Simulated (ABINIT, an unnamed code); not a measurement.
# How the form of the self-energy moves the gap of NaHO (Cmcm), part 2 of 2

Aim: compare treatments of exchange, screening and correlation for the gap of NaHO (Cmcm).

ABINIT 10.8.3; LDA and many-body steps on it, plane waves. Known limits of the many-body steps: not at the basis limit; coarse k mesh.

So far. Step 5 (G0W0, Hybertsen-Louie plasmon pole): Against G0W0 in ABINIT (4×4×4 mesh, 90 bands, screening to 141.5 eV, Godby-Needs plasmon pole), the gap moves by +0.419 eV. Step 6 (G0W0, Engel-Farid plasmon pole): Against G0W0 in ABINIT (4×4×4 mesh, 90 bands, screening to 141.5 eV, Godby-Needs plasmon pole), the gap moves by +0.047 eV.

## (7) One-shot Hartree-Fock

This step: one-shot Hartree-Fock on LDA, plane waves, norm-conserving pseudopotentials.

Input file run.abi:

```
acell 3*1.0 Angstrom
rprim 
  1.684293693600 -5.451258420600 0.000000000000
  1.684293693600 5.451258420600 0.000000000000
  0.000000000000 0.000000000000 3.353144600000
ntypat 3
znucl 11 1 8
natom 6
typat 1 1 2 2 3 3
xred 
  0.339311000000 0.660689000000 0.250000000000
  0.660689000000 0.339311000000 0.750000000000
  0.041956340000 0.958043660000 0.250000000000
  0.958043660000 0.041956340000 0.750000000000
  0.869525650000 0.130474350000 0.750000000000
  0.130474350000 0.869525650000 0.250000000000
pp_dirpath "pseudos"
pseudos "Na.upf, H.upf, O.upf"
ecut 38
ngkpt 4 4 4
nshiftk 1
shiftk 0 0 0
kptopt 1
chksymbreak 0
istwfk *1
occopt 1
irdwfk 1
optdriver 4
nband 20
gwcalctyp 5
ecutsigx 38
symsigma 1
nkptgw 1
kptgw 
  0.0000000000 0.0000000000 0.0000000000
bdgw 
  15 18
ixc_sigma 40
fftgw 31
indata_prefix "in"
outdata_prefix "out"
tmpdata_prefix "tmp"
```

The run is started by

```bash
OMP_NUM_THREADS=1 mpirun -n 8 abinit run.abi > log
```

Output:

```text
.Version 10.8.3 of ABINIT. v10.8.2 released Aug 2026.

 Symmetries : space group Cm c m (# 63); Bravais oC (1-face-center ortho.)
[... echo of the input left out ...]
== DATASET  1 ==================================================================
-   mpi_nproc: 8, omp_nthreads: 1 (-1 if OMP is not activated)

--- !DatasetInfo
iteration_state: {dtset: 1, }
dimensions: {natom: 6, nkpt: 21, mband: 20, nsppol: 1, nspinor: 1, nspden: 1, mpw: 4672, }
cutoff_energies: {ecut:  38.0, pawecutdg:  -1.0, }
[...]
16  -0.368 -19.236 -25.341   0.000   1.000   0.000 -25.341  -6.105  -6.473
       17   2.532 -10.210  -5.699   0.000   1.000   0.000  -5.699   4.511   7.043
       18   8.191  -9.728  -4.407   0.000   1.000   0.000  -4.407   5.321  13.513

== END DATASET(S) ==============================================================
================================================================================

 -outvars: echo values of variables after computation  --------
           etotal      0.0000000000E+00
            nband          20
             nkpt          21
          spgroup          63
 [... the other variables as echoed above ...]

 Calculation completed.
```

Numbers from this step:

```
quasiparticle gap on the points computed              : 13.52 eV
starting gap on the mesh                              : 2.901 eV
k of the valence top                                  : 0, 0, 0
k of the conduction bottom                            : 0, 0, 0
least direct quasiparticle gap on the computed points : 13.52 eV
```

Against G0W0 in ABINIT (4×4×4 mesh, 90 bands, screening to 141.5 eV, Godby-Needs plasmon pole), the gap moves by +7.669 eV.

## (8) Screening, 4×4×4 mesh, 90 bands, screening to 141.5 eV

This step: RPA screening on LDA, plane waves, norm-conserving pseudopotentials.

Edit run.abi of step 7 so:

```diff
@@ -27,14 +27,14 @@
 irdwfk 1
-optdriver 4
-nband 20
-gwcalctyp 5
-ecutsigx 38
-symsigma 1
-nkptgw 1
-kptgw 
-  0.0000000000 0.0000000000 0.0000000000
-bdgw 
-  15 18
-ixc_sigma 40
-fftgw 31
+optdriver 3
+nband 90
+ecuteps 5.2
+inclvkb 2
+awtr 1
+symchi 1
+gwcalctyp 2
+nfreqre 16
+freqremax 40 eV
+nfreqim 8
+spmeth 1
+nomegasf 120
 indata_prefix "in"
@@ -42 +42,2 @@
 tmpdata_prefix "tmp"
+fftgw 31
```

Output:

```text
.Version 10.8.3 of ABINIT. v10.8.2 released Aug 2026.

 Symmetries : space group Cm c m (# 63); Bravais oC (1-face-center ortho.)
[... echo of the input left out ...]
== DATASET  1 ==================================================================
-   mpi_nproc: 8, omp_nthreads: 1 (-1 if OMP is not activated)

--- !DatasetInfo
iteration_state: {dtset: 1, }
dimensions: {natom: 6, nkpt: 21, mband: 90, nsppol: 1, nspinor: 1, nspden: 1, mpw: 4672, }
cutoff_energies: {ecut:  38.0, pawecutdg:  -1.0, }
electrons: {nelect:   3.20000000E+01, charge:   0.00000000E+00, occopt:   1.00000000E+00, tsmear:   1.00000000E-02, }

 SCREENING: Calculation of the susceptibility and dielectric matrices

 Based on a program developped by R.W. Godby, V. Olevano, G. Onida, and L. Reining.
 Incorporated in ABINIT by V. Olevano, G.-M. Rignanese, and M. Torrent.
.Using double precision arithmetic ; gwpc =  8

[... cell and pseudopotentials left out ...]
--------------------------------------------------------------------------------

 ==== K-mesh for the wavefunctions ====
 Number of points in the irreducible wedge :    21
[... list of points left out ...]
 Together with  8 symmetry operations and time-reversal symmetry
 yields    64 points in the full Brillouin Zone.

 ==== Q-mesh for the screening function ====
 Number of points in the irreducible wedge :    21
[... list of points left out ...]
 Together with  8 symmetry operations and time-reversal symmetry
 yields    64 points in the full Brillouin Zone.

 setmesh: FFT mesh size selected  =    36x   36x   36
          total number of points  =        46656

 vcoul_init : cutoff-mode = AUXILIARY_FUNCTION
 q-points for optical limit:   1
     1)      0.000010    0.000020    0.000030

- screening: taking advantage of time-reversal symmetry
- Maximum band index for partially occupied states nbvw = 16
- Remaining bands to be divided among processors   nbcw = 74
- Number of bands treated by each node ~9

 Number of electrons calculated from density =   32.0000; Expected =   32.0000
 average of density, n =  0.077012
 r_s =    1.4581
 omega_plasma =   26.7691 [eV]

 calculating chi0 at frequencies [eV] :
  1    0.000000E+00    0.000000E+00
  2    2.666667E+00    0.000000E+00
  3    5.333333E+00    0.000000E+00
[...]
23    0.000000E+00    6.817625E+01
 24    0.000000E+00    9.599290E+01

--------------------------------------------------------------------------------
  q-point number  1        q = ( 0.000000, 0.000000, 0.000000) [r.l.u.]
--------------------------------------------------------------------------------
[... chi0 elements left out ...]
  [... further frequencies ...]

 No. of calculated frequencies >  15, stop printing
 For q-point:  0.000010 0.000020 0.000030
  dielectric constant =   2.4630
  dielectric constant without local fields =   2.6341

  Average fulfillment of the sum rule on Im[epsilon] for q-point    1 :     47.31  [%]
[... wings left out ...]
  q-point number  2        q = ( 0.250000, 0.000000, 0.000000) [r.l.u.]
--------------------------------------------------------------------------------
[... chi0 elements left out ...]
  [... further frequencies ...]

 No. of calculated frequencies >  15, stop printing
  Average fulfillment of the sum rule on Im[epsilon] for q-point    2 :     55.36  [%]

 [... 19 further q-points ...]
```

Numbers from this step:

* ε∞ with local fields, on this mesh, along the program's q direction: 2.463
* the same without local fields: 2.634
* plasma frequency: 26.77 eV
* plane waves in the screening matrix: 243

## (9) G0W0, contour deformation

This step: G0W0 on LDA, plane waves, norm-conserving pseudopotentials.

Edit run.abi of step 8 so:

```diff
@@ -27,14 +27,15 @@
 irdwfk 1
-optdriver 3
+optdriver 4
 nband 90
+gwcalctyp 2
+ecutsigx 38
+symsigma 1
+nkptgw 1
+kptgw 
+  0.0000000000 0.0000000000 0.0000000000
+bdgw 
+  15 18
 ecuteps 5.2
-inclvkb 2
-awtr 1
-symchi 1
-gwcalctyp 2
-nfreqre 16
-freqremax 40 eV
-nfreqim 8
-spmeth 1
-nomegasf 120
+irdscr 1
+gwmem 01
 indata_prefix "in"
```

Output:

```text
.Version 10.8.3 of ABINIT. v10.8.2 released Aug 2026.

 Symmetries : space group Cm c m (# 63); Bravais oC (1-face-center ortho.)
[... echo of the input left out ...]
== DATASET  1 ==================================================================
-   mpi_nproc: 8, omp_nthreads: 1 (-1 if OMP is not activated)

--- !DatasetInfo
iteration_state: {dtset: 1, }
dimensions: {natom: 6, nkpt: 21, mband: 90, nsppol: 1, nspinor: 1, nspden: 1, mpw: 4672, }
cutoff_energies: {ecut:  38.0, pawecutdg:  -1.0, }
[...]
16  -0.368 -19.236 -25.341   4.242   0.745  -0.343 -20.623  -1.387  -1.756
[...]
18   8.191  -9.728  -4.407  -3.171   0.829  -0.207  -7.946   1.782   9.973
       18   0.000   0.000   0.000  -0.004   0.000   0.000  -0.003  -0.003  -0.003

== END DATASET(S) ==============================================================
================================================================================

 -outvars: echo values of variables after computation  --------
           etotal      0.0000000000E+00
            nband          90
             nkpt          21
          spgroup          63
 [... the other variables as echoed above ...]

 Calculation completed.
```

Numbers from this step:

- G0W0 gap on the points computed: 5.76 eV
- starting gap on the mesh: 2.901 eV
- k of the valence top: 0, 0, 0
- k of the conduction bottom: 0, 0, 0
- least direct G0W0 gap on the computed points: 5.76 eV

Against G0W0 in ABINIT (4×4×4 mesh, 90 bands, screening to 141.5 eV, Godby-Needs plasmon pole), the gap moves by −0.087 eV.

## (10) Side by side

```csv
run,mesh,bands,screening cutoff (eV),DFT gap (eV),gap on the mesh (eV),direct (eV),ε∞ used
"G0W0, Godby-Needs plasmon pole",4×4×4,90,141.5,2.901,5.847,5.847,2.45
"G0W0, Hybertsen-Louie plasmon pole",4×4×4,90,141.5,2.901,6.266,6.266,2.45
"G0W0, Engel-Farid plasmon pole",4×4×4,90,141.5,2.901,5.894,5.894,2.45
one-shot Hartree-Fock,4×4×4,-,-,2.901,13.516,13.516,-
"G0W0, contour deformation",4×4×4,90,141.5,2.901,5.760,5.760,2.46
```

## (11) Summary of results

```json
{"G0W0, Godby-Needs plasmon pole": "5.847 eV", "G0W0, Hybertsen-Louie plasmon pole": "6.266 eV", "G0W0, Engel-Farid plasmon pole": "5.894 eV", "one-shot Hartree-Fock": "13.516 eV", "G0W0, contour deformation": "5.760 eV", "known limits": "not at the basis limit; coarse k mesh"}
```

In words: G0W0, Hybertsen-Louie plasmon pole: +0.419 eV against G0W0, Godby-Needs plasmon pole. G0W0, Engel-Farid plasmon pole: +0.047 eV against G0W0, Godby-Needs plasmon pole. One-shot Hartree-Fock: +7.669 eV against G0W0, Godby-Needs plasmon pole. G0W0, contour deformation: −0.087 eV against G0W0, Godby-Needs plasmon pole. Bare exchange alone opens the gap to 13.52 eV; against G0W0, correlation takes back 7.67 eV. Bands and cutoff are finite, so the gap is not at the basis limit. The miss can reach some tenths of an eV and take either sign; the mesh is an error of its own. In the G0W0 runs levels were corrected at 1 k point alone, so a gap called «on the mesh» is the least over those, and an edge elsewhere would be missed. The 4×4×4 mesh is coarse for this cell, which bears on the long-range parts of exchange and screening.

[Paths, hosts, dates, memory and timing lines, banners, echoed tables and standing remarks are left out of the program output.]

[Logs are printed without paths, hosts, clocks, repeated set-up lines and the standing remarks that a program may print on its own settings, such as how far it seeks lower states.]

[Runs of the session that timed out or met a known fault of the program may be left out.]

[Hosts, paths, dates, database ids (printed as entryN), source tags and the programs' standing remarks are cut or masked in the printed files.]

[G0W0 gaps are taken among the corrected bands and points alone; a level outside them can change the order at an edge.]

[Where the unnamed code stands beside ABINIT at settings called matched, ABINIT's density can come from a denser mesh and the files from another edition; pairs whose starting gaps differed by over 0.03 eV were left out, so agreement reads better than it is.]
